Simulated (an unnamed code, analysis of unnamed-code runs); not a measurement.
# The substitutional impurity Cu_La in LaNbO4 (C2/c) at charge −2

Aim: the structure, spin and electronic states of Cu_La in LaNbO4 (C2/c) with charge −2. The model is a cell of 48 host atoms with 1 La taken out and 1 Cu put in.

Calculated with the unnamed code; plane-wave PAW DFT, LDA+U (3 eV); relaxation and single points of a defect supercell at fixed charge in a uniform background.

### 1. Starting point

The cell holds 48 atoms: 1 Cu, 7 La, 8 Nb and 32 O. Its edges and angles: a = 7.158 Å, b = 11.267 Å, c = 10.202 Å, α = 90.0°, β = 129.8°, γ = 90.0°. It derives from LaNbO4 (space group C2/c). Nearest the centre at fractional (0.000, 0.369, 0.375): Cu1 at 0.00 Å, O20 at 2.40 Å, O17 at 2.40 Å, O12 at 2.45 Å, O33 at 2.45 Å, O24 at 2.46 Å, O45 at 2.46 Å, O14 at 2.54 Å. The cell carries charge −2.

Screening for the image-charge correction: ε∞ = principal values (4.81, 4.83, 5.39), ε0 = principal values (15.08, 15.91, 33.39), computed on the host (DFPT, PBEsol, on the LDA cell), and a cell off the functional's own equilibrium shifts the ionic part.

The cell's shortest repeat is 7.2 Å.

### 2. Relaxing the atoms, LDA+U (3 eV)

Each atom starts 0.05 Å or so off its site in a random direction: a symmetric start keeps its symmetry, and would miss off-centre moves and Jahn–Teller distortions. Forces are taken at the zone centre alone. The cell holds 2 electrons more than the neutral one, with a uniform background that keeps it neutral on the whole.

Input file qm2.relax_smeared/input.yaml:

```yaml
crystal:
  lattice:
    - [7.15764704, 0.0, 0.06930294]
    - [0.0, 11.26675316, 0.0]
    - [-6.59937187, 0.0, 7.78023185]
  atoms:
    - { symbol: Cu, position: [0.0, 0.36854841, 0.375] }
    - { symbol: La, position: [0.5, 0.86854841, 0.375] }
    - { symbol: La, position: [0.0, 0.63145159, 0.125] }
    - { symbol: La, position: [0.5, 0.13145159, 0.125] }
    - { symbol: Nb, position: [0.0, 0.90187347, 0.375] }
    - { symbol: Nb, position: [0.5, 0.40187347, 0.375] }
    - { symbol: Nb, position: [0.0, 0.09812653, 0.125] }
    - { symbol: Nb, position: [0.5, 0.59812653, 0.125] }
    - { symbol: O, position: [0.26798902, 0.46952128, 0.15099285] }
    - { symbol: O, position: [0.76798902, 0.96952128, 0.15099285] }
    - { symbol: O, position: [0.23201098, 0.96952128, 0.09900715] }
    - { symbol: O, position: [0.73201098, 0.46952128, 0.09900715] }
    - { symbol: O, position: [0.23201098, 0.03047872, 0.34900715] }
    - { symbol: O, position: [0.73201098, 0.53047872, 0.34900715] }
    - { symbol: O, position: [0.26798902, 0.53047872, 0.40099285] }
    - { symbol: O, position: [0.76798902, 0.03047872, 0.40099285] }
    - { symbol: O, position: [0.35069963, 0.29444149, 0.41900708] }
    - { symbol: O, position: [0.85069963, 0.79444149, 0.41900708] }
    - { symbol: O, position: [0.14930037, 0.79444149, 0.33099292] }
    - { symbol: O, position: [0.64930037, 0.29444149, 0.33099292] }
    - { symbol: O, position: [0.14930037, 0.20555851, 0.08099292] }
    - { symbol: O, position: [0.64930037, 0.70555851, 0.08099292] }
    - { symbol: O, position: [0.35069963, 0.70555851, 0.16900708] }
    - { symbol: O, position: [0.85069963, 0.20555851, 0.16900708] }
    - { symbol: La, position: [0.0, 0.36854841, 0.875] }
    - { symbol: La, position: [0.5, 0.86854841, 0.875] }
    - { symbol: La, position: [0.0, 0.63145159, 0.625] }
    - { symbol: La, position: [0.5, 0.13145159, 0.625] }
    - { symbol: Nb, position: [0.0, 0.90187347, 0.875] }
    - { symbol: Nb, position: [0.5, 0.40187347, 0.875] }
    - { symbol: Nb, position: [0.0, 0.09812653, 0.625] }
    - { symbol: Nb, position: [0.5, 0.59812653, 0.625] }
    - { symbol: O, position: [0.26798902, 0.46952128, 0.65099285] }
    - { symbol: O, position: [0.76798902, 0.96952128, 0.65099285] }
    - { symbol: O, position: [0.23201098, 0.96952128, 0.59900715] }
    - { symbol: O, position: [0.73201098, 0.46952128, 0.59900715] }
    - { symbol: O, position: [0.23201098, 0.03047872, 0.84900715] }
    - { symbol: O, position: [0.73201098, 0.53047872, 0.84900715] }
    - { symbol: O, position: [0.26798902, 0.53047872, 0.90099285] }
    - { symbol: O, position: [0.76798902, 0.03047872, 0.90099285] }
    - { symbol: O, position: [0.35069963, 0.29444149, 0.91900708] }
    - { symbol: O, position: [0.85069963, 0.79444149, 0.91900708] }
    - { symbol: O, position: [0.14930037, 0.79444149, 0.83099292] }
    - { symbol: O, position: [0.64930037, 0.29444149, 0.83099292] }
    - { symbol: O, position: [0.14930037, 0.20555851, 0.58099292] }
    - { symbol: O, position: [0.64930037, 0.70555851, 0.58099292] }
    - { symbol: O, position: [0.35069963, 0.70555851, 0.66900708] }
    - { symbol: O, position: [0.85069963, 0.20555851, 0.66900708] }
  host:
    repeats: [1, 1, 2]
    atoms:
      - { symbol: La, position: [0.0, 0.36854841, 0.75] }
      - { symbol: La, position: [0.5, 0.86854841, 0.75] }
      # ... 22 more atoms of the perfect host
total_charge: -2
basis:
  ecutwfc: 520
  xc_grid: 2
hamiltonian:
  xc: lda
  hubbard: { sites: [{ species: Cu, l: d, u_eff: 3.0 }] }
kpoints:
  mp_grid: { grid: [1, 1, 1] }
scf:
  occupations: { method: fermi_dirac, width: 0.01 }
  max_iter: 60
output:
  forces: true
  charged_corrections:
    epsilon: [[5.2, 0.0, -0.27], [0.0, 4.83, 0.0], [-0.27, 0.0, 5.0]]
    static_epsilon: [[26.35, 0.0, -8.57], [0.0, 15.08, 0.0], [-8.57, 0.0, 22.95]]
    defect_position: [0.0, 0.368548, 0.375]
relax:
  f_tol: 0.01
  max_steps: 80
  random_displacement: { amplitude: 0.05, seed: 7 }
checkpoint:
  write: "../qm2.relax_smeared.run"
  compress: false
  write_wavefunctions: true
  write_every: 100000
```

Launch:

```console
$ dft run input.yaml --threads 4 --pin off --max-ram 7536MiB --backend cpu --events-out ev --progress --plain --runs-dir out
```

Numbers of over 12 decimals in the logs are rounded to 6 here.

Output:

```text
[... repeated set-up lines and file paths are left out, and long positions are rounded to six places ...]
Cu: projections on atomic orbitals take those of the free atom [Ne] 3s2 3p6 3d10 4s1, of charge +0.00 (hamiltonian.pseudopotentials.projection_atoms); the dataset's partial waves leave at most 2.0e-6 of an orbital's norm unspanned inside its sphere
La: projections on atomic orbitals take those of the free atom [Kr 4d10] 4f0 5s2 5p6 5d1 6s2, of charge +0.00 (hamiltonian.pseudopotentials.projection_atoms); the dataset's partial waves leave at most 1.9e-5 of an orbital's norm unspanned inside its sphere
Nb: projections on atomic orbitals take those of the free atom [Ar 3d10] 4s2 4p6 4d4 5s1, of charge +0.00 (hamiltonian.pseudopotentials.projection_atoms); the dataset's partial waves leave at most 4.9e-6 of an orbital's norm unspanned inside its sphere
O: projections on atomic orbitals take those of the free atom [He] 2s2 2p4, of charge +0.00 (hamiltonian.pseudopotentials.projection_atoms); the dataset's partial waves leave at most 1.9e-8 of an orbital's norm unspanned inside its sphere
Engine: dft, x86_64-unknown-linux-gnu
Pseudopotentials: kind: paw
Pseudopotential: Cu, paw, valence charge 19, recommended cutoff 420 eV (normal), Cu.paw
Pseudopotential: La, paw, valence charge 11, recommended cutoff 420 eV (normal), La.paw
Pseudopotential: Nb, paw, valence charge 13, recommended cutoff 420 eV (normal), Nb.paw
Pseudopotential: O, paw, valence charge 6, recommended cutoff 420 eV (normal), O.paw
Functional definition: SPW92
  exchange = slater_x
  correlation = pw_c
Crystal: 48 atoms, lattice volume = 632.578 Å³
Basis set: ecut = 520 eV, 17039 PW (Γ), exchange–correlation on 108×180×160 points (8 copies of the dense FFT grid, shifted against one another)
Bands: 245, of which v1, the nominal top of the filled ones, is band 197 counted from 1 (196 counted from 0)
Symmetry: 1 space group operations
k-points: 1
Non-local potential: Cu, projectors of the file, l = 0: 3, l = 1: 2, l = 2: 3, l = 3: 1
Non-local potential: La, projectors of the file, l = 0: 3, l = 1: 2, l = 2: 2, l = 3: 3
Non-local potential: Nb, projectors of the file, l = 0: 3, l = 1: 2, l = 2: 2, l = 3: 1
Non-local potential: O, projectors of the file, l = 0: 2, l = 1: 2, l = 2: 1
PAW form: soft (Blöchl's): semilocal exchange-correlation on the pseudo side does not see the compensation charge
PAW frozen core: Cu, regenerated for the run's functional, and the local potential with it (the file was generated under x = pbe(κ = 0.804, μ = 0.219515), c = pbe(β = 0.066725))
PAW frozen core: La, regenerated for the run's functional, and the local potential with it (the file was generated under x = pbe(κ = 0.804, μ = 0.219515), c = pbe(β = 0.066725))
PAW frozen core: Nb, regenerated for the run's functional, and the local potential with it (the file was generated under x = pbe(κ = 0.804, μ = 0.219515), c = pbe(β = 0.066725))
PAW frozen core: O, regenerated for the run's functional, and the local potential with it (the file was generated under x = pbe(κ = 0.804, μ = 0.219515), c = pbe(β = 0.066725))
PAW one-centre angular grid: Cu, 590 points (default); XC on 64 Gauss nodes
PAW one-centre angular grid: La, 590 points (default); XC on 64 Gauss nodes
PAW one-centre angular grid: Nb, 590 points (default); XC on 64 Gauss nodes
PAW one-centre angular grid: O, 110 points (default); XC on 64 Gauss nodes
Initial density: superposition of atomic densities (chi_scale 0.1, normalization cell, long waves of neutral atoms scaled as one to the charged cell's electrons under a Hubbard term (reshape's long-wave potential 0.27 eV rms, cloud 2.73 Å wide))
Initial wavefunctions: pseudopotential atomic-orbital guess
Functional: x = slater, c = lda
SCF iter   1: F=—  HF=-102457.229292 eV  |F-HF|=—  |Δ(HF+E_count)|=         —  Δρ=7.63e-2  dr2=8.53e1  ethr=3.10e-3  ⟨swp⟩=7.0  Hψ=847  notcnv=0
preconditioner: auto → Resta (q_TF=auto, 2.521 Å⁻¹)  ε∞=8.7  [insulator: Δε(μ)=1.207 eV  Ē_g=9.363 eV  σ=0.010 eV  W_gap=1.00  n_scr=168 (ndim 8)  ℏωp=25.9 eV  f_vac=0.000  D(μ)=0.00/eV (n_scr^D=0)  ε∞_Penn≈8.7]
SCF iter   2: F=—  HF=-102440.203475 eV  |F-HF|=—  |Δ(HF+E_count)|=    1.70e1  Δρ=3.66e-2  dr2=1.18e1  ethr=3.10e-3  ⟨swp⟩=5.0  Hψ=481  notcnv=0  defer=44
SCF iter   3: F=—  HF=-102437.923064 eV  |F-HF|=—  |Δ(HF+E_count)|=    2.28e0  Δρ=1.93e-2  dr2=2.06e0  ethr=2.99e-3  ⟨swp⟩=5.0  Hψ=490  notcnv=0  defer=44
SCF iter   4: F=—  HF=-102437.696825 eV  |F-HF|=—  |Δ(HF+E_count)|=   2.26e-1  Δρ=2.26e-2  dr2=2.43e0  ethr=5.24e-4  ⟨swp⟩=4.0  Hψ=495  notcnv=0  defer=44
SCF iter   5: F=—  HF=-102437.263269 eV  |F-HF|=—  |Δ(HF+E_count)|=   4.34e-1  Δρ=3.82e-3  dr2=1.47e-1  ethr=5.24e-4  ⟨swp⟩=7.0  Hψ=513  notcnv=0  defer=40
SCF iter   6: F=—  HF=-102437.241223 eV  |F-HF|=—  |Δ(HF+E_count)|=   2.20e-2  Δρ=2.26e-3  dr2=4.52e-2  ethr=3.72e-5  ⟨swp⟩=4.0  Hψ=421  notcnv=0  defer=40
SCF iter   7: F=—  HF=-102437.237317 eV  |F-HF|=—  |Δ(HF+E_count)|=   3.91e-3  Δρ=1.32e-3  dr2=1.39e-2  ethr=1.15e-5  ⟨swp⟩=3.0  Hψ=340  notcnv=0  defer=40
SCF iter   8: F=—  HF=-102437.236495 eV  |F-HF|=—  |Δ(HF+E_count)|=   8.22e-4  Δρ=4.46e-4  dr2=1.42e-3  ethr=3.52e-6  ⟨swp⟩=4.0  Hψ=340  notcnv=0  defer=40
SCF iter   9: F=—  HF=-102437.237070 eV  |F-HF|=—  |Δ(HF+E_count)|=   5.75e-4  Δρ=2.45e-4  dr2=3.66e-4  ethr=3.61e-7  ⟨swp⟩=2.0  Hψ=372  notcnv=0  defer=40
SCF iter  10: F=—  HF=-102437.237122 eV  |F-HF|=—  |Δ(HF+E_count)|=   5.18e-5  Δρ=1.30e-4  dr2=9.68e-5  ethr=9.29e-8  ⟨swp⟩=2.0  Hψ=330  notcnv=0  defer=40
SCF iter  11: F=—  HF=-102437.237122 eV  |F-HF|=—  |Δ(HF+E_count)|=   2.29e-7  Δρ=7.42e-5  dr2=3.41e-5  ethr=2.46e-8  ⟨swp⟩=2.0  Hψ=329  notcnv=0  defer=40
SCF iter  12: F=—  HF=-102437.237117 eV  |F-HF|=—  |Δ(HF+E_count)|=   5.38e-6  Δρ=2.04e-5  dr2=4.29e-6  ethr=8.65e-9  ⟨swp⟩=2.0  Hψ=328  notcnv=0  defer=40
SCF iter  13: F=-102437.237116 eV  HF=-102437.237117 eV  |F-HF|=7.32e-7  |Δ(HF+E_count)|=   2.39e-7  Δρ=1.47e-5  dr2=1.02e-6  ethr=6.35e-10  ⟨swp⟩=5.0  Hψ=685  notcnv=0
SCF 1 converged in 13 iterations: F = -102437.237116 eV  dr2 = 1.02e-6
  greatest PAW one-centre occupation: 1.001 electrons in one spin orbital (limit 2), on the Cu atom at site 0 (counted from 0), in its partial waves of l = 1
relax step   1: F+E_penalty+E_count = -102437.23711611 eV  Δ(F+E_penalty+E_count) = +0.000e0 eV  max|allowed force component| = 3.863e0 eV/Å  Δτ_max = 0.0000 Å  (13 SCF iters, dr2 threshold 2.50e-6 eV, accepted)
[... the SCF cycles and remarks between the steps are left out from here to the last step ...]
relax step   2: F+E_penalty+E_count = -102438.42687698 eV  Δ(F+E_penalty+E_count) = -1.190e0 eV  max|allowed force component| = 1.064e0 eV/Å  Δτ_max = 0.1948 Å  (7 SCF iters, dr2 threshold 1.00e-4 eV, accepted)
relax step   3: F+E_penalty+E_count = -102438.74096792 eV  Δ(F+E_penalty+E_count) = -3.141e-1 eV  max|allowed force component| = 5.842e-1 eV/Å  Δτ_max = 0.0923 Å  (6 SCF iters, dr2 threshold 7.08e-5 eV, accepted)
relax step   4: F+E_penalty+E_count = -102438.96786793 eV  Δ(F+E_penalty+E_count) = -2.269e-1 eV  max|allowed force component| = 3.499e-1 eV/Å  Δτ_max = 0.1931 Å  (7 SCF iters, dr2 threshold 2.59e-5 eV, accepted)
relax step   5: F+E_penalty+E_count = -102439.04176532 eV  Δ(F+E_penalty+E_count) = -7.390e-2 eV  max|allowed force component| = 3.726e-1 eV/Å  Δτ_max = 0.1950 Å  (6 SCF iters, dr2 threshold 3.69e-5 eV, accepted)
relax step   6: F+E_penalty+E_count = -102439.07621988 eV  Δ(F+E_penalty+E_count) = -3.445e-2 eV  max|allowed force component| = 1.976e-1 eV/Å  Δτ_max = 0.0851 Å  (6 SCF iters, dr2 threshold 4.98e-5 eV, accepted)
relax step   7: F+E_penalty+E_count = -102439.08083803 eV  Δ(F+E_penalty+E_count) = -4.618e-3 eV  max|allowed force component| = 1.494e-1 eV/Å  Δτ_max = 0.1239 Å  (7 SCF iters, dr2 threshold 1.10e-5 eV, accepted)
relax step   8: F+E_penalty+E_count = -102439.09043919 eV  Δ(F+E_penalty+E_count) = -9.601e-3 eV  max|allowed force component| = 7.928e-2 eV/Å  Δτ_max = 0.0743 Å  (7 SCF iters, dr2 threshold 6.28e-6 eV, accepted)
relax step   9: F+E_penalty+E_count = -102439.09300056 eV  Δ(F+E_penalty+E_count) = -2.561e-3 eV  max|allowed force component| = 4.292e-2 eV/Å  Δτ_max = 0.0139 Å  (6 SCF iters, dr2 threshold 1.77e-6 eV, accepted)
relax step  10: F+E_penalty+E_count = -102439.09352174 eV  Δ(F+E_penalty+E_count) = -5.212e-4 eV  max|allowed force component| = 1.081e-2 eV/Å  Δτ_max = 0.0134 Å  (6 SCF iters, dr2 threshold 5.19e-7 eV, accepted)
SCF iter   1: F=—  HF=-102439.093075 eV  |F-HF|=—  |Δ(HF+E_count)|=         —  Δρ=3.12e-4  dr2=1.92e-4  ethr=6.23e-7  ⟨swp⟩=5.0  Hψ=605  notcnv=0  defer=40
SCF iter   2: F=—  HF=-102439.093037 eV  |F-HF|=—  |Δ(HF+E_count)|=   3.85e-5  Δρ=1.63e-4  dr2=5.08e-5  ethr=4.87e-8  ⟨swp⟩=2.0  Hψ=361  notcnv=0  defer=40
SCF iter   3: F=—  HF=-102439.093572 eV  |F-HF|=—  |Δ(HF+E_count)|=   5.35e-4  Δρ=8.21e-5  dr2=3.49e-5  ethr=1.29e-8  ⟨swp⟩=2.0  Hψ=402  notcnv=0  defer=40
SCF iter   4: F=—  HF=-102439.093564 eV  |F-HF|=—  |Δ(HF+E_count)|=   7.19e-6  Δρ=2.35e-5  dr2=2.41e-6  ethr=8.87e-9  ⟨swp⟩=2.0  Hψ=402  notcnv=0  defer=40
SCF iter   5: F=—  HF=-102439.093564 eV  |F-HF|=—  |Δ(HF+E_count)|=   5.11e-7  Δρ=7.87e-6  dr2=2.38e-7  ethr=6.10e-10  ⟨swp⟩=2.0  Hψ=402  notcnv=0  defer=40
SCF iter   6: F=-102439.093564 eV  HF=-102439.093564 eV  |F-HF|=1.68e-8  |Δ(HF+E_count)|=   2.86e-8  Δρ=2.25e-6  dr2=3.27e-8  ethr=2.54e-11  ⟨swp⟩=4.0  Hψ=802  notcnv=0
SCF 11 converged in 6 iterations: F = -102439.093564 eV  dr2 = 3.27e-8
relax step  11: F+E_penalty+E_count = -102439.09356380 eV  Δ(F+E_penalty+E_count) = -4.206e-5 eV  max|allowed force component| = 2.573e-3 eV/Å  Δτ_max = 0.0097 Å  (6 SCF iters, accepted)
NSCF: frozen V_eff on 1 k-points
the band table was solved once a step of the walk had ended and its energy, with any forces and stress, was formed, with the checks that follow a solve (823 applications of the Hamiltonian). They found nothing against the state; [...]
SCF converged after 6 iterations
Free energy (F): -102439.093564 eV
Harris-Foulkes:  -102439.093564 eV  (|F-HF|=1.68e-8)
Internal energy: -102439.093564 eV  (E = F + TS)
E sigma→0 (E₀):  -102439.093564 eV
Fermi energy:    11.453189 eV
--- Per-component energies (eV) ---
  E_band       = -1788.191026
  E_kinetic    = 10439.711660
  E_local      = -27086.860069  (includes V_loc(G=0)·N_el)
  E_nonlocal   = 3692.020846
  E_hartree    = 10037.424188
  E_xc         = -4800.877103
  E_vxc        = -5867.537808  (∫ρ·V_xc dr)
  E_hubbard    = 0.233940  (on-site DFT+U / exact-exchange correction)
  E_vhub       = -14.293240  (the Hubbard potential's part of the band-sum identity)
  E_paw        = -66752.073455  (= ΣΔE_a)
  E_vpaw       = -3026.108773  (= ΣTr[D̂ρ^β])
  E_aug_tail   = 0.024812  (compensation charges beyond the density's cutoff)
  E_ewald      = -27977.914100
  E_core_change = 9.215717  (= ΣΔE_core)
  E_smearing   = -0.000000  (= −TS)
  E_closure    = -0.000000  (closes the sum)
  E_deformation_potential = -38.106897  (in the stress; not in F)
  Σ components = -102439.093564   (vs F -102439.093564, Δ=0.00e0)
--- Forces (eV/Å), atoms counted from 1 ---
  atom   1  Cu    -0.00098831     0.00072745    -0.00015530
  atom   2  La     0.00034092     0.00137932    -0.00025600
  [... 3 atoms left out ...]
  atom   6  Nb    -0.00016803     0.00068450     0.00028743
  [... 5 atoms left out ...]
  atom  12  O     -0.00008692    -0.00016336    -0.00072131
  [... 1 atom left out ...]
  atom  14  O     -0.00025587     0.00131738    -0.00020636
  atom  15  O      0.00090189     0.00058156    -0.00022125
  [... 1 atom left out ...]
  atom  17  O     -0.00083635    -0.00009934     0.00025071
  [... 2 atoms left out ...]
  atom  20  O      0.00088109    -0.00007345    -0.00004809
  [... 3 atoms left out ...]
  atom  24  O      0.00021669     0.00003507    -0.00253576
  [... 8 atoms left out ...]
  atom  33  O      0.00026149     0.00044366    -0.00030517
  [... 11 atoms left out ...]
  atom  45  O     -0.00052771    -0.00058834     0.00239442
  [... 3 atoms left out ...]
  max |Σ_I F_I| component: 9.66e-5 eV/Å
--- Charged-cell corrections in eV (Makov–Payne, q = -2.000 e, ε = [[26.350, 0.000, -8.570], [0.000, 15.080, 0.000], [-8.570, 0.000, 22.950]]) ---
  F (periodic)     = -102439.093564  (uncorrected; the corrections below are reported, never added to it)
  E_corr1          = +0.403382  (monopole, q²α_M/2ε̄L, of the cell on which ε is isotropic)
  F Makov-Payne    = -102438.690182  (F + E_corr1; no measured alignment; for a localised charge, not one spread in a band: unchecked)
  no potential alignment in this run, which stands beside a crystal: run the host's input off dft write-host-input, and read the two finished runs by dft place-levels (neither reads a slab, a wire or a sheet, whose cell leaves a vacuum)
--- Band table (eV) ---
  k-point 0: bands = ["-98.1407", "-56.0739", "-55.9998", "-55.9839", [... 237 left out ...] "14.5570", "14.5665", "14.5703", "14.5735"]
Occupation matrices written to <dir>
--- Relaxed structure (11 steps of the walk, 11 accepted, 0 SCFs on fresh bases) ---
  F+E_penalty+E_count = -102439.09356380 eV   max|allowed force component| = 2.573e-3 eV/Å
  atoms:
    - { symbol: Cu, position: [0.001968, 0.308185, 0.374828] }
    - { symbol: La, position: [0.500122, 0.867290, 0.374502] }
    [... 3 atoms left out ...]
    - { symbol: Nb, position: [0.500193, 0.402054, 0.374492] }
    [... 5 atoms left out ...]
    - { symbol: O, position: [0.711018, 0.474369, 0.091084] }
    [... 1 atom left out ...]
    - { symbol: O, position: [0.705528, 0.542096, 0.344432] }
    - { symbol: O, position: [0.294481, 0.542173, 0.404607] }
    [... 1 atom left out ...]
    - { symbol: O, position: [0.344611, 0.296025, 0.414703] }
    [... 2 atoms left out ...]
    - { symbol: O, position: [0.655456, 0.295870, 0.334447] }
    [... 3 atoms left out ...]
    - { symbol: O, position: [0.856396, 0.205501, 0.167049] }
    [... 8 atoms left out ...]
    - { symbol: O, position: [0.289192, 0.474308, 0.657959] }
    [... 11 atoms left out ...]
    - { symbol: O, position: [0.143895, 0.205490, 0.581965] }
    [... 3 atoms left out ...]
```

The job ended after 61 s (4 threads of AMD EPYC 7R43, shared host; peak memory 1.1 GiB; 3.5 min of CPU time).

Step by step:

```csv
step,energy less that of the first step (eV),largest force component (eV/Å)
1,0.0000,3.8626
2,-1.1898,1.0644
3,-1.5039,0.5842
4,-1.7308,0.3499
5,-1.8046,0.3726
6,-1.8391,0.1976
7,-1.8437,0.1494
8,-1.8533,0.0793
9,-1.8559,0.0429
10,-1.8564,0.0108
11,-1.8564,0.0026
```

The atoms that moved most (Å, from the sites as typed, ahead of the random displacement, the mean shift of all atoms taken out):

```csv
atom,dx,dy,dz,length
Cu1,0.011,-0.673,0.003,0.673
O14,-0.164,0.138,-0.034,0.217
O15,0.161,0.139,0.034,0.216
La27,0.077,-0.109,-0.071,0.151
La3,-0.077,-0.109,0.071,0.151
O12,-0.102,0.062,-0.059,0.134
O33,0.101,0.061,0.059,0.133
O39,-0.071,0.048,-0.059,0.104
```

The largest force component ends at 0.0026 eV/Å, within the tolerance of 0.01 eV/Å. The energy fell by 1.86 eV, counted from the randomly displaced start.

Neighbours of Cu1 at the end:

```csv
atom,distance (Å)
O45,2.023
O24,2.023
O17,2.219
O20,2.244
O33,2.912
O12,2.918
O15,3.258
O14,3.271
La28,3.320
```

[end of part 1 of 2]

[Logs are printed without paths, hosts, clocks, repeated set-up lines and the standing remarks that a program may print on its own settings, such as how far it seeks lower states.]

[Hosts, paths, dates, database ids (printed as entryN), source tags and the programs' standing remarks are cut or masked in the printed files.]

[A defect's name tells the site on which it was built; relaxed atoms can leave that site.]

[For some hosts the program warned that the k-mesh of the response run may be too coarse for force constants and the static dielectric constant; such warnings are not shown here.]
